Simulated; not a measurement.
## The vacancy V_F in ZnF2 (P4_2/mnm) at charge +1

One charge state (+1) of a vacancy in ZnF2 (P4_2/mnm), run in a cell of 72 host atoms with 1 F taken out.

Method: plane-wave PAW DFT, PBEsol; relaxation and single points of a defect supercell at fixed charge in a uniform background.

## 1. Set-up

The cell holds 71 atoms: 24 Zn and 47 F. Its edges and angles: a = 9.434 Å, b = 9.434 Å, c = 9.386 Å, α = 90.0°, β = 90.0°, γ = 90.0°. It derives from ZnF2 (space group P4_2/mnm). Nearest the centre at fractional (0.402, 0.598, 0.500): Zn25 at 2.03 Å, Zn67 at 2.04 Å, Zn61 at 2.04 Å, F47 at 2.62 Å, F34 at 2.88 Å, F32 at 2.88 Å, F28 at 2.88 Å, F27 at 2.88 Å. The cell carries charge +1.

Known beforehand: the electronic dielectric constant, (2.57, 2.57, 2.68), and the static one, (8.79, 8.79, 6.75), from a response run on this crystal (DFPT, PBEsol) at that run's own cell.

The cell's shortest repeat is 9.4 Å.

## 2. Geometry, PBEsol

Each atom starts 0.05 Å or so off its site in a random direction: a symmetric start keeps its symmetry, and would miss off-centre moves and Jahn–Teller distortions. Forces are taken at one point at (¼, ¼, ¼). The cell holds 1 electron fewer than the neutral one, with a uniform background that keeps it neutral on the whole.

Input file qp1.relax/input.yaml:

```yaml
crystal:
  lattice:
    - [9.43438626, 0.0, 0.0]
    - [0.0, 9.43438626, 0.0]
    - [0.0, 0.0, 9.38579051]
  atoms:
    - { symbol: Zn, position: [0.25, 0.25, 0.16666667] }
    - { symbol: Zn, position: [0.0, 0.0, 0.0] }
    - { symbol: F, position: [0.34808194, 0.34808194, 0.0] }
    - { symbol: F, position: [0.40191806, 0.09808194, 0.16666667] }
    - { symbol: F, position: [0.15191806, 0.15191806, 0.0] }
    - { symbol: F, position: [0.09808194, 0.40191806, 0.16666667] }
    - { symbol: Zn, position: [0.25, 0.25, 0.5] }
    - { symbol: Zn, position: [0.0, 0.0, 0.33333333] }
    - { symbol: F, position: [0.34808194, 0.34808194, 0.33333333] }
    - { symbol: F, position: [0.40191806, 0.09808194, 0.5] }
    - { symbol: F, position: [0.15191806, 0.15191806, 0.33333333] }
    - { symbol: F, position: [0.09808194, 0.40191806, 0.5] }
    - { symbol: Zn, position: [0.25, 0.25, 0.83333333] }
    - { symbol: Zn, position: [0.0, 0.0, 0.66666667] }
    - { symbol: F, position: [0.34808194, 0.34808194, 0.66666667] }
    - { symbol: F, position: [0.40191806, 0.09808194, 0.83333333] }
    - { symbol: F, position: [0.15191806, 0.15191806, 0.66666667] }
    - { symbol: F, position: [0.09808194, 0.40191806, 0.83333333] }
    - { symbol: Zn, position: [0.25, 0.75, 0.16666667] }
    - { symbol: Zn, position: [0.0, 0.5, 0.0] }
    - { symbol: F, position: [0.34808194, 0.84808194, 0.0] }
    - { symbol: F, position: [0.40191806, 0.59808194, 0.16666667] }
    - { symbol: F, position: [0.15191806, 0.65191806, 0.0] }
    - { symbol: F, position: [0.09808194, 0.90191806, 0.16666667] }
    - { symbol: Zn, position: [0.25, 0.75, 0.5] }
    - { symbol: Zn, position: [0.0, 0.5, 0.33333333] }
    - { symbol: F, position: [0.34808194, 0.84808194, 0.33333333] }
    - { symbol: F, position: [0.15191806, 0.65191806, 0.33333333] }
    - { symbol: F, position: [0.09808194, 0.90191806, 0.5] }
    - { symbol: Zn, position: [0.25, 0.75, 0.83333333] }
    - { symbol: Zn, position: [0.0, 0.5, 0.66666667] }
    - { symbol: F, position: [0.34808194, 0.84808194, 0.66666667] }
    - { symbol: F, position: [0.40191806, 0.59808194, 0.83333333] }
    - { symbol: F, position: [0.15191806, 0.65191806, 0.66666667] }
    - { symbol: F, position: [0.09808194, 0.90191806, 0.83333333] }
    - { symbol: Zn, position: [0.75, 0.25, 0.16666667] }
    - { symbol: Zn, position: [0.5, 0.0, 0.0] }
    - { symbol: F, position: [0.84808194, 0.34808194, 0.0] }
    - { symbol: F, position: [0.90191806, 0.09808194, 0.16666667] }
    - { symbol: F, position: [0.65191806, 0.15191806, 0.0] }
    - { symbol: F, position: [0.59808194, 0.40191806, 0.16666667] }
    - { symbol: Zn, position: [0.75, 0.25, 0.5] }
    - { symbol: Zn, position: [0.5, 0.0, 0.33333333] }
    - { symbol: F, position: [0.84808194, 0.34808194, 0.33333333] }
    - { symbol: F, position: [0.90191806, 0.09808194, 0.5] }
    - { symbol: F, position: [0.65191806, 0.15191806, 0.33333333] }
    - { symbol: F, position: [0.59808194, 0.40191806, 0.5] }
    - { symbol: Zn, position: [0.75, 0.25, 0.83333333] }
    - { symbol: Zn, position: [0.5, 0.0, 0.66666667] }
    - { symbol: F, position: [0.84808194, 0.34808194, 0.66666667] }
    - { symbol: F, position: [0.90191806, 0.09808194, 0.83333333] }
    - { symbol: F, position: [0.65191806, 0.15191806, 0.66666667] }
    - { symbol: F, position: [0.59808194, 0.40191806, 0.83333333] }
    - { symbol: Zn, position: [0.75, 0.75, 0.16666667] }
    - { symbol: Zn, position: [0.5, 0.5, 0.0] }
    - { symbol: F, position: [0.84808194, 0.84808194, 0.0] }
    - { symbol: F, position: [0.90191806, 0.59808194, 0.16666667] }
    - { symbol: F, position: [0.65191806, 0.65191806, 0.0] }
    - { symbol: F, position: [0.59808194, 0.90191806, 0.16666667] }
    - { symbol: Zn, position: [0.75, 0.75, 0.5] }
    - { symbol: Zn, position: [0.5, 0.5, 0.33333333] }
    - { symbol: F, position: [0.84808194, 0.84808194, 0.33333333] }
    - { symbol: F, position: [0.90191806, 0.59808194, 0.5] }
    - { symbol: F, position: [0.65191806, 0.65191806, 0.33333333] }
    - { symbol: F, position: [0.59808194, 0.90191806, 0.5] }
    - { symbol: Zn, position: [0.75, 0.75, 0.83333333] }
    - { symbol: Zn, position: [0.5, 0.5, 0.66666667] }
    - { symbol: F, position: [0.84808194, 0.84808194, 0.66666667] }
    - { symbol: F, position: [0.90191806, 0.59808194, 0.83333333] }
    - { symbol: F, position: [0.65191806, 0.65191806, 0.66666667] }
    - { symbol: F, position: [0.59808194, 0.90191806, 0.83333333] }
  host:
    repeats: [2, 2, 3]
    atoms:
      - { symbol: Zn, position: [0.5, 0.5, 0.5] }
      - { symbol: Zn, position: [0.0, 0.0, 0.0] }
      - { symbol: F, position: [0.69616388, 0.69616388, 0.0] }
      - { symbol: F, position: [0.80383612, 0.19616388, 0.5] }
      - { symbol: F, position: [0.30383612, 0.30383612, 0.0] }
      - { symbol: F, position: [0.19616388, 0.80383612, 0.5] }
total_charge: 1
basis:
  ecutwfc: 420
  xc_grid: 2
hamiltonian:
  xc: pbesol
kpoints:
  mp_grid: { grid: [1, 1, 1], shift: [0.25, 0.25, 0.25] }
scf:
  occupations: { method: fixed }
  max_iter: 80
output:
  forces: true
  charged_corrections:
    epsilon: [2.57, 2.57, 2.68]
    static_epsilon: [8.79, 8.79, 6.75]
    defect_position: [0.401918, 0.598082, 0.5]
relax:
  f_tol: 0.02
  max_steps: 80
  random_displacement: { amplitude: 0.05, seed: 8735 }
checkpoint:
  write: "../qp1.relax.run"
  compress: false
  write_wavefunctions: true
  write_every: 100000
```

On the command line:

```bash
dft run input.yaml --threads 4 --pin off --max-ram 7536MiB --backend cpu --events-out ev --progress --plain --runs-dir out
```

Numbers of over 12 decimals in the logs are rounded to 6 here.

Output:

```text
[... repeated set-up lines and file paths are left out, and long positions are rounded to six places ...]
Engine: dft, aarch64-unknown-linux-gnu
Pseudopotentials: kind: paw
Pseudopotential: Zn, paw, valence charge 12, recommended cutoff 420 eV (normal), Zn.paw
Pseudopotential: F, paw, valence charge 7, recommended cutoff 420 eV (normal), F.paw
Functional definition: PBEsol
  exchange = pbesol_x
  correlation = pbesol_c
Crystal: 71 atoms, lattice volume = 835.407 Å³
Basis set: ecut = 420 eV, 16327 PW (Γ), exchange–correlation on 128×128×128 points (8 copies of the dense FFT grid, shifted against one another)
Bands: 379, of which v1, the nominal top of the filled ones, is band 308 counted from 1 (307 counted from 0)
Symmetry: 1 space group operations
k-points: 1
Non-local potential: Zn, projectors of the file, l = 0: 2, l = 1: 2, l = 2: 3, l = 3: 1
Non-local potential: F, projectors of the file, l = 0: 2, l = 1: 2, l = 2: 1
PAW form: soft (Blöchl's): semilocal exchange-correlation on the pseudo side does not see the compensation charge
PAW frozen core: Zn, regenerated for the run's functional, and the local potential with it (the file was generated under x = pbe(κ = 0.804, μ = 0.219515), c = pbe(β = 0.066725))
PAW frozen core: F, regenerated for the run's functional, and the local potential with it (the file was generated under x = pbe(κ = 0.804, μ = 0.219515), c = pbe(β = 0.066725))
PAW one-centre angular grid: Zn, 590 points (default); XC on 64 Gauss nodes
PAW one-centre angular grid: F, 110 points (default); XC on 64 Gauss nodes
Initial density: superposition of atomic densities (neutral atoms scaled as one to the charged cell's electrons: chi_scale 0, normalization atom), corrected by the library's trained network
Initial wavefunctions: pseudopotential atomic-orbital guess
Functional: x = pbesol(κ = 0.804, μ = 0.123457), c = pbesol(β = 0.046)
SCF iter   1: F=—  HF=-116397.216794 eV  |F-HF|=—  |Δ(HF+E_count)|=         —  Δρ=1.21e-2  dr2=1.15e0  ethr=1.77e-3  ⟨swp⟩=5.0  Hψ=1222  notcnv=0  defer=69
preconditioner: auto → Resta (q_TF=auto, 2.593 Å⁻¹)  ε∞=5.1  [insulator: Δε(μ)=3.185 eV  Ē_g=15.838 eV  n_scr=250 (ndim 8)  ℏωp=31.9 eV  f_vac=0.123  ε∞_Penn≈5.1]
SCF iter   2: F=—  HF=-116396.924867 eV  |F-HF|=—  |Δ(HF+E_count)|=   2.92e-1  Δρ=2.52e-3  dr2=2.20e-1  ethr=1.86e-4  ⟨swp⟩=3.0  Hψ=721  notcnv=0  defer=69
SCF iter   3: F=—  HF=-116396.883455 eV  |F-HF|=—  |Δ(HF+E_count)|=   4.14e-2  Δρ=1.51e-3  dr2=9.67e-2  ethr=3.57e-5  ⟨swp⟩=4.0  Hψ=576  notcnv=0  defer=69
SCF iter   4: F=—  HF=-116396.866501 eV  |F-HF|=—  |Δ(HF+E_count)|=   1.70e-2  Δρ=1.50e-3  dr2=1.25e-2  ethr=1.57e-5  ⟨swp⟩=3.0  Hψ=577  notcnv=0  defer=69
SCF iter   5: F=—  HF=-116396.861140 eV  |F-HF|=—  |Δ(HF+E_count)|=   5.36e-3  Δρ=3.31e-4  dr2=1.27e-3  ethr=2.02e-6  ⟨swp⟩=2.0  Hψ=674  notcnv=0  defer=69
SCF iter   6: F=—  HF=-116396.863209 eV  |F-HF|=—  |Δ(HF+E_count)|=   2.07e-3  Δρ=1.34e-4  dr2=1.81e-4  ethr=2.06e-7  ⟨swp⟩=2.0  Hψ=575  notcnv=0  defer=69
SCF iter   7: F=—  HF=-116396.863460 eV  |F-HF|=—  |Δ(HF+E_count)|=   2.51e-4  Δρ=1.53e-4  dr2=1.26e-4  ethr=2.93e-8  ⟨swp⟩=2.0  Hψ=622  notcnv=0  defer=69
SCF iter   8: F=-116396.863449 eV  HF=-116396.863444 eV  |F-HF|=4.81e-6  |Δ(HF+E_count)|=   1.60e-5  Δρ=2.65e-5  dr2=4.54e-6  ethr=1.62e-9  ⟨swp⟩=3.0  Hψ=1304  notcnv=0
SCF 1 converged in 8 iterations: F = -116396.863449 eV  dr2 = 4.54e-6
  greatest PAW one-centre occupation: 0.995 electrons in one spin orbital (limit 2), on the Zn atom at site 66 (counted from 0), in its partial waves of l = 2
relax step   1: F+E_penalty+E_count = -116396.86344901 eV  Δ(F+E_penalty+E_count) = +0.000e0 eV  max|allowed force component| = 1.401e0 eV/Å  Δτ_max = 0.0000 Å  (8 SCF iters, dr2 threshold 1.00e-5 eV, accepted)
[... the SCF cycles and remarks between the steps are left out from here to the last step ...]
relax step   2: F+E_penalty+E_count = -116397.73806663 eV  Δ(F+E_penalty+E_count) = -8.746e-1 eV  max|allowed force component| = 8.391e-1 eV/Å  Δτ_max = 0.1122 Å  (7 SCF iters, dr2 threshold 1.00e-4 eV, accepted)
relax step   3: F+E_penalty+E_count = -116398.33328977 eV  Δ(F+E_penalty+E_count) = -5.952e-1 eV  max|allowed force component| = 1.154e-1 eV/Å  Δτ_max = 0.2000 Å  (7 SCF iters, dr2 threshold 4.40e-5 eV, accepted)
relax step   4: F+E_penalty+E_count = -116398.34610571 eV  Δ(F+E_penalty+E_count) = -1.282e-2 eV  max|allowed force component| = 7.681e-3 eV/Å  Δτ_max = 0.0327 Å  (7 SCF iters, dr2 threshold 8.32e-7 eV, accepted)
iter 1 solved again at ethr=6.33e-11 eV; its pass at ethr=3.10e-3 eV (dr2=3.90e-7 eV) is discarded
SCF iter   1: F=—  HF=-116398.345960 eV  |F-HF|=—  |Δ(HF+E_count)|=         —  Δρ=5.17e-6  dr2=3.90e-7  ethr=6.33e-11  ⟨swp⟩=1.0  Hψ=948  notcnv=0  defer=67
SCF iter   2: F=—  HF=-116398.346106 eV  |F-HF|=—  |Δ(HF+E_count)|=   1.46e-4  Δρ=3.19e-6  dr2=2.06e-7  ethr=6.33e-11  ⟨swp⟩=2.0  Hψ=620  notcnv=0  defer=67
SCF iter   3: F=-116398.346106 eV  HF=-116398.346106 eV  |F-HF|=4.22e-8  |Δ(HF+E_count)|=   5.61e-8  Δρ=2.62e-6  dr2=6.60e-8  ethr=1.62e-11  ⟨swp⟩=2.0  Hψ=1164  notcnv=0
SCF 5 converged in 3 iterations: F = -116398.346106 eV  dr2 = 6.60e-8
relax step   5: F+E_penalty+E_count = -116398.34610579 eV  Δ(F+E_penalty+E_count) = -7.915e-8 eV  max|allowed force component| = 7.669e-3 eV/Å  Δτ_max = 0.0000 Å  (3 SCF iters, accepted)
NSCF: frozen V_eff on 1 k-points
the band table was solved once a step of the walk had ended and its energy, with any forces and stress, was formed, with the checks that follow a solve (1430 applications of the Hamiltonian). They found nothing against the state; [...]
SCF converged after 3 iterations
Free energy (F): -116398.346106 eV
Harris-Foulkes:  -116398.346106 eV  (|F-HF|=4.22e-8)
Internal energy: -116398.346106 eV  (E = F + TS)
E sigma→0 (E₀):  -116398.346106 eV
Fermi energy:    3.457002 eV
--- Per-component energies (eV) ---
  E_band       = -1357.252362
  E_kinetic    = 12800.767148
  E_local      = -69618.157832  (includes V_loc(G=0)·N_el)
  E_nonlocal   = 18487.879457
  E_hartree    = 27942.663288
  E_xc         = -6877.605992
  E_vxc        = -5934.528520  (∫ρ·V_xc dr)
  E_paw        = -52306.695870  (= ΣΔE_a)
  E_vpaw       = -12978.632442  (= ΣTr[D̂ρ^β])
  E_aug_tail   = 0.086199  (compensation charges beyond the density's cutoff)
  E_ewald      = -46848.413826
  E_core_change = 21.131322  (= ΣΔE_core)
  E_smearing   = -0.000000  (= −TS)
  E_closure    = 0.000000  (closes the sum)
  E_deformation_potential = 11.850196  (in the stress; not in F)
  Σ components = -116398.346106   (vs F -116398.346106, Δ=0.00e0)
--- Forces (eV/Å), atoms counted from 1 ---
  atom   1  Zn    -0.00178054    -0.00089433    -0.00016848
  atom   2  Zn     0.00207379    -0.00291792     0.00108114
  [... 6 atoms left out ...]
  atom   9  F     -0.00049198    -0.00101574    -0.00039291
  [... 5 atoms left out ...]
  atom  15  F     -0.00122944     0.00021593     0.00067216
  [... 9 atoms left out ...]
  atom  25  Zn     0.00645746    -0.00638535     0.00022958
  [... 2 atoms left out ...]
  atom  28  F     -0.00513654    -0.00107821    -0.00367741
  [... 5 atoms left out ...]
  atom  34  F     -0.00453890    -0.00136295     0.00412783
  [... 12 atoms left out ...]
  atom  47  F      0.00510701    -0.00670657    -0.00020421
  [... 13 atoms left out ...]
  atom  61  Zn     0.00067413    -0.00013189     0.00563513
  [... 2 atoms left out ...]
  atom  64  F     -0.00044305     0.00222940    -0.00060189
  [... 2 atoms left out ...]
  atom  67  Zn     0.00184084    -0.00066566    -0.00516295
  [... 2 atoms left out ...]
  atom  70  F     -0.00206471     0.00061665     0.00269490
  [... 1 atom left out ...]
  max |Σ_I F_I| component: 2.88e-5 eV/Å
--- Charged-cell corrections in eV (Makov–Payne, q = +1.000 e, ε = [8.790, 8.790, 6.750]) ---
  F (periodic)     = -116398.346106  (uncorrected; the corrections below are reported, never added to it)
  E_corr1          = +0.267975  (monopole, q²α_M/2ε̄L, of the cell on which ε is isotropic)
  F Makov-Payne    = -116398.078131  (F + E_corr1; no measured alignment; for a localised charge, not one spread in a band: unchecked)
  no potential alignment in this run, which stands beside a crystal: run the host's input off dft write-host-input, and read the two finished runs by dft place-levels (neither reads a slab, a wire or a sheet, whose cell leaves a vacuum)
--- Band table (eV) ---
  k-point 0: bands = ["-18.2797", "-18.1975", "-18.1355", "-18.0129", [... 371 left out ...] "16.9368", "16.9590", "16.9812", "17.0113"]
--- Relaxed structure (5 steps of the walk, 5 accepted, 0 SCFs on fresh bases) ---
  F+E_penalty+E_count = -116398.34610579 eV   max|allowed force component| = 7.669e-3 eV/Å
  atoms:
    - { symbol: Zn, position: [0.248599, 0.250675, 0.166248] }
    - { symbol: Zn, position: [0.005621, -0.006256, -0.000337] }
    [... 6 atoms left out ...]
    - { symbol: F, position: [0.348645, 0.355990, 0.335799] }
    [... 5 atoms left out ...]
    - { symbol: F, position: [0.348672, 0.355959, 0.663502] }
    [... 9 atoms left out ...]
    - { symbol: Zn, position: [0.233300, 0.766171, 0.499701] }
    [... 2 atoms left out ...]
    - { symbol: F, position: [0.160168, 0.647405, 0.340398] }
    [... 5 atoms left out ...]
    - { symbol: F, position: [0.160119, 0.647454, 0.659101] }
    [... 12 atoms left out ...]
    - { symbol: F, position: [0.587198, 0.412222, 0.499691] }
    [... 13 atoms left out ...]
    - { symbol: Zn, position: [0.513250, 0.486144, 0.318230] }
    [... 2 atoms left out ...]
    - { symbol: F, position: [0.643537, 0.650642, 0.335853] }
    [... 2 atoms left out ...]
    - { symbol: Zn, position: [0.513228, 0.486175, 0.681123] }
    [... 2 atoms left out ...]
    - { symbol: F, position: [0.643573, 0.650657, 0.663523] }
    [... 1 atom left out ...]
```

Wall time 94 s (4 threads of Arm Neoverse V1, shared host); peak memory 2 GiB; 6 min of CPU time.

The steps of the relaxation:

```csv
step,energy less that of the first step (eV),largest force component (eV/Å)
1,0.0000,1.4005
2,-0.8746,0.8391
3,-1.4698,0.1154
4,-1.4827,0.0077
5,-1.4827,0.0077
```

The atoms that moved most (Å, from the sites as typed, ahead of the random displacement, the mean shift of all atoms taken out):

```csv
atom,dx,dy,dz,length
Zn61,0.130,-0.130,-0.139,0.230
Zn67,0.129,-0.129,0.139,0.230
Zn25,-0.153,0.154,0.000,0.217
F47,-0.098,0.098,0.000,0.139
F41,0.047,-0.048,-0.109,0.128
F53,0.047,-0.048,0.109,0.128
F29,-0.086,0.083,0.000,0.120
F28,0.082,-0.042,0.069,0.115
```

The largest force component ends at 0.0077 eV/Å, within the tolerance of 0.02 eV/Å. The energy fell by 1.48 eV, counted from the randomly displaced start.

The atoms nearest to the centre after the run:

```csv
atom,distance (Å)
Zn25,2.246
Zn67,2.260
Zn61,2.265
F47,2.476
F32,2.763
F34,2.766
F27,2.767
F28,2.768
F70,2.793
F64,2.796
F15,2.797
F9,2.801
```

[end of part 1 of 2]

[Logs are printed without paths, hosts, clocks, repeated set-up lines and the standing remarks that a program may print on its own settings, such as how far it seeks lower states.]

[Hosts, paths, dates, database ids (printed as entryN), source tags and the programs' standing remarks are cut or masked in the printed files.]

[A defect's name tells the site on which it was built; relaxed atoms can leave that site.]

[For some hosts the program warned that the k-mesh of the response run may be too coarse for force constants and the static dielectric constant; such warnings are not shown here.]
